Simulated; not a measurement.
## Band gap of YF3 (Pnma) from density functionals to GW

Wanted: a ladder of band gaps for YF3 (Pnma), from density functionals to G0W0.

Main program and level: unnamed code; density functionals, hybrids and G0W0, plane waves, PAW.

This is a report of a sequence of runs, with most program output left out.

In doubt: masses and optical values from hybrid runs of this build are listed as unsure (step 10), which bears on the screening that GW takes from such a start.

### Step 1. Starting point

The structure is orthorhombic, space group Pnma (No. 62). Conventional cell: a = 6.354 Å, b = 6.854 Å, c = 4.395 Å, α = 90.00°, β = 90.00°, γ = 90.00°. Nearest to Y lie 9 F at 2.28 to 2.54 Å. Nearest to F lie 3 Y at 2.28 to 2.54 Å. Nearest to F lie 3 Y at 2.28 to 2.31 Å. Farther neighbours and most contacts between anions are not listed.

The cell and positions come from the Crystallography Open Database and are kept as given unless a step says otherwise. The default PAW set here is soft_2. Its files were made with PBE.

### Step 2. LDA on the 4×4×6 mesh

This step: DFT, LDA, plane waves, PAW.

File input.yaml:

```yaml
crystal:
  lattice:
    - [6.3537, 0.0, 0.0]
    - [0.0, 6.8545, 0.0]
    - [0.0, 0.0, 4.3953]
  atoms:
    - { symbol: "Y", position: [0.3673, 0.25, 0.0591] }
    - { symbol: "Y", position: [0.1327, 0.75, 0.5591] }
    - { symbol: "Y", position: [0.8673, 0.25, 0.4409] }
    - { symbol: "Y", position: [0.6327, 0.75, 0.9409] }
    - { symbol: F, position: [0.5227, 0.25, 0.591] }
    - { symbol: F, position: [0.9773, 0.75, 0.091] }
    - { symbol: F, position: [0.0227, 0.25, 0.909] }
    - { symbol: F, position: [0.4773, 0.75, 0.409] }
    - { symbol: F, position: [0.1652, 0.0643, 0.3755] }
    - { symbol: F, position: [0.3348, 0.9357, 0.8755] }
    - { symbol: F, position: [0.6652, 0.4357, 0.1245] }
    - { symbol: F, position: [0.8348, 0.5643, 0.6245] }
    - { symbol: F, position: [0.8348, 0.9357, 0.6245] }
    - { symbol: F, position: [0.6652, 0.0643, 0.1245] }
    - { symbol: F, position: [0.3348, 0.5643, 0.8755] }
    - { symbol: F, position: [0.1652, 0.4357, 0.3755] }
kpoints:
  mp_grid: { grid: [4, 4, 6] }
  band_path:
    path:
      - [0.0, 0.0, 0.0]
      - [0.5, 0.0, 0.0]
      - [0.5, 0.5, 0.0]
      - [0.0, 0.5, 0.0]
      - [0.0, 0.0, 0.5]
      - [0.5, 0.0, 0.5]
      - [0.5, 0.5, 0.5]
      - [0.0, 0.5, 0.5]
    npoints: 1
hamiltonian:
  xc: lda
scf:
  occupations: { method: fixed }
  n_extra_bands: 9
output:
  forces: true
  stress: true
  eigenvalues: true
```

Command:

```sh
$ dft run input.yaml --threads 3 --pin off --max-ram 64512MiB --backend cuda --events-out ev --progress --plain --runs-dir out --devices 1 --max-vram 24GiB  # rebuilt from the run's record
```

It took 5.1 s on 1 × NVIDIA H100 80GB HBM3 (shared by 3 runs) with 3 threads of AMD EPYC 7R13 (Zen 3), shared host; peak memory 0.97 GiB.

This step gave:

* pressure: -6.741 GPa
* gap: 7.680 eV
* valence top at: Z
* conduction bottom at: Γ
* least direct gap: 7.741 eV

Over mesh and listed points the gap is 7.680 eV, from k = (0.000, 0.000, 0.500) to k = Γ. The least direct gap found is 7.741 eV, at k = Γ. The pressure in this cell is -7 GPa; the cell is kept.

### Step 3. PBE on the 4×4×6 mesh

Levels along a band path and on the mesh show where this functional puts the band edges.

This step: DFT, PBE, plane waves, PAW.

input.yaml, as its differences from that of step 2:

```diff
@@ -26,15 +26,11 @@
     path:
-      - [0.0, 0.0, 0.0]
-      - [0.5, 0.0, 0.0]
-      - [0.5, 0.5, 0.0]
-      - [0.0, 0.5, 0.0]
-      - [0.0, 0.0, 0.5]
-      - [0.5, 0.0, 0.5]
-      - [0.5, 0.5, 0.5]
-      - [0.0, 0.5, 0.5]
-    npoints: 1
+      - [[0.0, 0.0, 0.0], [0.5, 0.0, 0.0], [0.5, 0.5, 0.0], [0.0, 0.5, 0.0], [0.0, 0.0, 0.0], [0.0, 0.0, 0.5], [0.5, 0.0, 0.5], [0.5, 0.5, 0.5], [0.0, 0.5, 0.5], [0.0, 0.0, 0.5]]
+      - [[0.5, 0.0, 0.0], [0.5, 0.0, 0.5]]
+      - [[0.0, 0.5, 0.0], [0.0, 0.5, 0.5]]
+      - [[0.5, 0.5, 0.0], [0.5, 0.5, 0.5]]
+    npoints: 10
 hamiltonian:
-  xc: lda
+  xc: pbe
 scf:
-  occupations: { method: fixed }
+  occupations: { method: fermi_dirac, width: 0.02 }
   n_extra_bands: 9
@@ -44 +40,5 @@
   eigenvalues: true
+  write_density: true
+  write_potential: true
+  elf: true
+  volumetric_format: npy
```

It took 6.4 s on 1 × NVIDIA H100 80GB HBM3 (shared by 3 runs) with 3 threads; peak memory 1.1 GiB.

Numbers from this step:

- pressure: 4.338 GPa
- filled bands: 64
- gap: 7.892 eV
- valence top at: Z
- conduction bottom at: Z
- least direct gap: 7.892 eV

Over mesh and path the gap is 7.892 eV, direct, at k = (0.000, 0.000, 0.500). The pressure in this cell is 4 GPa; the cell is kept. PBE against LDA: 7.892 − 7.680 = +0.212 eV. Mesh, set of files and cutoff are the same, but the conduction bottom lies at another k point, so this need not be the shift of one pair of states.

### Step 4. PBE+SOC on the 4×4×6 mesh

This run has two-component orbitals with spin-orbit coupling.

This step: DFT, PBE with spin-orbit coupling, plane waves, PAW.

input.yaml, the sections that differ from step 3:

```yaml
kpoints:
  mp_grid: { grid: [4, 4, 6] }
  band_path:
    path:
      - [0.0, 0.0, 0.0]
      - [0.5, 0.0, 0.0]
      - [0.5, 0.5, 0.0]
      - [0.0, 0.5, 0.0]
      - [0.0, 0.0, 0.5]
      - [0.5, 0.0, 0.5]
      - [0.5, 0.5, 0.5]
      - [0.0, 0.5, 0.5]
    npoints: 1
scf:
  occupations: { method: fixed }
  n_extra_bands: 18
magnetization:
  noncollinear: true
  spin_orbit: true
# crystal, hamiltonian, output: as in step 3
```

Run time: 9.7 s. Hardware: 1 × NVIDIA H100 80GB HBM3 (shared by 3 runs) with 3 threads; peak memory 1.8 GiB; 18 s of CPU time.

This step gave:

```yaml
pressure: 4.337 GPa
gap: 7.892 eV
valence_top_at: Z
conduction_bottom_at: Z
least_direct_gap: 7.892 eV
```

Over mesh and listed points the gap is 7.892 eV, direct, at k = (0.000, 0.000, 0.500). The pressure in this cell is 4 GPa; the cell is kept. PBE+SOC against PBE: 7.892 − 7.892 = +0.000 eV, with the same mesh, set of files (read in its fully relativistic form for the spin-orbit run) and cutoff, and both edges at the same k points. The spin-orbit run sees mesh and listed points alone, so its gap is an upper bound: the coupling can move an edge off these points, and the change over the zone, its sign included where it is small, is not known.

### Step 5. r2SCAN on the 4×4×6 mesh

r2SCAN is a meta-GGA: it depends on the kinetic-energy density as well as on the density and its gradient.

This step: DFT, r2SCAN, plane waves, PAW.

input.yaml, as its differences from that of step 4:

```diff
@@ -36,9 +36,6 @@
 hamiltonian:
-  xc: pbe
+  xc: r2scan
 scf:
   occupations: { method: fixed }
-  n_extra_bands: 18
-magnetization:
-  noncollinear: true
-  spin_orbit: true
+  n_extra_bands: 9
 output:
```

Wall time 6 s (1 × NVIDIA H100 80GB HBM3 (shared by 3 runs) with 3 threads); peak memory 1.4 GiB.

This step gave:

- pressure: 0.4271 GPa
- gap: 8.664 eV
- valence top at: Z
- conduction bottom at: Z
- least direct gap: 8.664 eV

Over mesh and listed points the gap is 8.664 eV, direct, at k = (0.000, 0.000, 0.500). r2SCAN against PBE: 8.664 − 7.892 = +0.772 eV. The runs also differ in plane-wave cutoff (420 eV and 500 eV), so how much of this comes from the functional alone is not known.

### Step 6. HSE06 on the 2×2×4 mesh

HSE06 mixes in a quarter of exact exchange at short range.

This step: DFT, HSE06, plane waves, PAW.

input.yaml, as its differences from that of step 5:

```diff
@@ -23,3 +23,3 @@
 kpoints:
-  mp_grid: { grid: [4, 4, 6] }
+  mp_grid: { grid: [2, 2, 4] }
   band_path:
@@ -36,3 +36,3 @@
 hamiltonian:
-  xc: r2scan
+  xc: hse06
 scf:
@@ -44,5 +44 @@
   eigenvalues: true
-  write_density: true
-  write_potential: true
-  elf: true
-  volumetric_format: npy
```

It took 43 s on 1 × NVIDIA H100 80GB HBM3 (shared by 3 runs) with 3 threads; peak memory 2.1 GiB; 72 s of CPU time.

Numbers from this step:

- gap: 10.24 eV
- valence top at: Γ
- conduction bottom at: Γ
- least direct gap: 10.24 eV
- exact-exchange fraction: 0.25

Over mesh and listed points the gap is 10.243 eV, direct, at k = Γ. HSE06 against LDA: 10.243 − 7.680 = +2.563 eV. The runs also differ in mesh (4×4×6 and 2×2×4), and the valence top lies at another k point, so how much of this comes from the functional alone is not known. The program's warnings for this run: stress exchange threshold loose; stress scf threshold loose.

### Step 7. PBE0 on the 2×2×4 mesh

PBE0 mixes in a quarter of exact exchange at all distances.

This step: DFT, PBE0, plane waves, PAW.

input.yaml, as its differences from that of step 6:

```diff
@@ -36,3 +36,3 @@
 hamiltonian:
-  xc: hse06
+  xc: pbe0
 scf:
```

Run time: 28 s. Hardware: 1 × NVIDIA H100 80GB HBM3 (shared by 3 runs) with 3 threads; peak memory 2.1 GiB.

Numbers from this step:

```
gap                     : 11.02 eV
valence top at          : Γ
conduction bottom at    : Γ
least direct gap        : 11.02 eV
exact-exchange fraction : 0.25
```

Over mesh and listed points the gap is 11.015 eV, direct, at k = Γ. PBE0 against HSE06: 11.015 − 10.243 = +0.772 eV, with the same mesh, files and cutoff, and both edges at the same k points. The program's warnings for this run: stress exchange threshold loose; stress scf threshold loose.

### Step 8. DDH-PBE0 on the 2×2×4 mesh

The input asks for a share of exact exchange of one over the crystal's ε∞, which the program works out first.

This step: DFT, dielectric-dependent PBE0 (fraction 1/eps_inf of PBE), plane waves, PAW.

input.yaml, as its differences from that of step 7:

```diff
@@ -22,2 +22,3 @@
     - { symbol: F, position: [0.1652, 0.4357, 0.3755] }
+  host: atoms
 kpoints:
@@ -36,3 +37,6 @@
 hamiltonian:
-  xc: pbe0
+  xc:
+    exchange: pbe
+    correlation: pbe
+    exx: { coeff: inverse_dielectric }
 scf:
@@ -44 +48,5 @@
   eigenvalues: true
+  write_density: true
+  write_potential: true
+  elf: true
+  volumetric_format: npy
```

Elapsed: 37 s, on 1 × NVIDIA H100 80GB HBM3 (shared by 3 runs) with 3 threads; peak memory 2.2 GiB; 76 s of CPU time.

This step gave:

* gap: 12.49 eV
* valence top at: Γ
* conduction bottom at: k = Γ
* least direct gap: 12.49 eV
* exact-exchange fraction: 0.3698

Over mesh and listed points the gap is 12.489 eV, direct, at k = Γ. DDH-PBE0 against PBE0: 12.489 − 11.015 = +1.474 eV, with the same mesh, files and cutoff, and both edges at the same k points. The program's warnings for this run: stress exchange threshold loose; stress scf threshold loose.

### Step 9. G0W0@PBE, 2×2×4 mesh, 798 empty bands, screening to 150 eV

G0W0 replaces the xc potential by a self-energy built once from the orbitals of the start. Levels are corrected in the window of bands that the input names, at points of the mesh.

This step: G0W0 on PBE, plane waves, PAW.

input.yaml, as its differences from that of step 8:

```diff
@@ -22,31 +22,13 @@
     - { symbol: F, position: [0.1652, 0.4357, 0.3755] }
-  host: atoms
 kpoints:
   mp_grid: { grid: [2, 2, 4] }
-  band_path:
-    path:
-      - [0.0, 0.0, 0.0]
-      - [0.5, 0.0, 0.0]
-      - [0.5, 0.5, 0.0]
-      - [0.0, 0.5, 0.0]
-      - [0.0, 0.0, 0.5]
-      - [0.5, 0.0, 0.5]
-      - [0.5, 0.5, 0.5]
-      - [0.0, 0.5, 0.5]
-    npoints: 1
 hamiltonian:
-  xc:
-    exchange: pbe
-    correlation: pbe
-    exx: { coeff: inverse_dielectric }
+  xc: pbe
 scf:
   occupations: { method: fixed }
-  n_extra_bands: 9
-output:
-  forces: true
-  stress: true
-  eigenvalues: true
-  write_density: true
-  write_potential: true
-  elf: true
-  volumetric_format: npy
+gw:
+  n_empty_bands: 798
+  ecut_chi: 150.0
+  qp_bands: [v4, c4]
+  qp_kpoints: band_edges
+  screening: { model: contour_deformation }
```

It took 23 s on 1 × NVIDIA H100 80GB HBM3 (shared by 3 runs) with 3 threads; peak memory 2.5 GiB.

This step gave:

```yaml
bands_summed: 862
rpa_eps_infinity_on_this_mesh_eigenvalues: 2.538, 2.594, 2.672
plane_waves_in_the_screening_matrix: 793
g0w0_gap_over_the_corrected_points: 11.24 eV
k_of_the_valence_top: 0, 0, 0
k_of_the_conduction_bottom: 0, 0, 0
starting_gap_on_the_mesh: 7.892 eV
z_at_the_valence_top: 0.7882
z_at_the_conduction_bottom: 0.8604
least_direct_g0w0_gap_over_the_corrected_points: 11.24 eV
```

Over all 12 irreducible mesh points the G0W0 gap is 11.239 eV, direct, at k = Γ. The PBE gap of this run on the mesh is 7.892 eV. Other states bound it: the two that bound the G0W0 gap lie 8.000 eV apart in PBE, so state for state the correction is 11.239 − 8.000 = +3.239 eV, while gap against gap it is 11.239 − 7.892 = +3.347 eV.

### Step 10. G0W0@HSE06, 2×2×4 mesh, 798 empty bands, screening to 150 eV

This step: G0W0 on HSE06, plane waves, PAW.

input.yaml, as its differences from that of step 9:

```diff
@@ -25,3 +25,3 @@
 hamiltonian:
-  xc: pbe
+  xc: hse06
 scf:
```

Run time: 1.9 min. Hardware: 1 × NVIDIA H100 80GB HBM3 (shared by 3 runs) with 3 threads; peak memory 3.1 GiB.

Numbers from this step:

| Quantity | Value |
| --- | --- |
| bands summed | 862 |
| RPA ε∞ on this mesh (eigenvalues) | 2.207, 2.252, 2.305 |
| plane waves in the screening matrix | 793 |
| G0W0 gap over the corrected points | 12.16 eV |
| k of the valence top | 0, 0, 0 |
| k of the conduction bottom | 0, 0, 0 |
| starting gap on the mesh | 10.24 eV |
| Z at the valence top | 0.8226 |
| Z at the conduction bottom | 0.8864 |
| least direct G0W0 gap over the corrected points | 12.16 eV |

Over all 12 irreducible mesh points the G0W0 gap is 12.160 eV, direct, at k = Γ. The HSE06 gap of this run on the mesh is 10.243 eV. The two states that bound the G0W0 gap lie that far apart at the start, so the correction of the gap is 12.160 − 10.243 = +1.917 eV. G0W0@HSE06 against G0W0@PBE with 862 bands: 12.160 − 11.239 = +0.921 eV, with the same mesh, files and cutoffs, and both edges at the same k points.

(Continued in part 2 of 2.)

[Paths, hosts, dates, memory and timing lines, banners, echoed tables and standing remarks are left out of the program output.]

[Logs are printed without paths, hosts, clocks, repeated set-up lines and the standing remarks that a program may print on its own settings, such as how far it seeks lower states.]

[Runs of the session that timed out or met a known fault of the program may be left out.]

[Cells called generated may have been cut or substituted from an entry of the Crystallography Open Database or the Materials Project.]

[Hosts, paths, dates, database ids (printed as entryN), source tags and the programs' standing remarks are cut or masked in the printed files.]

[Where an RPA ε∞ is given, it is that of the G0W0 mesh and is not shown converged in it. Names of k-points follow the symmetry that the program found, which can be lower than the space group named. Band edges on a path are those of the sampled points; other points can move an edge, and change direct to indirect where valleys lie close.]

[Hybrid gaps are those of their k-mesh and are not shown converged in it.]
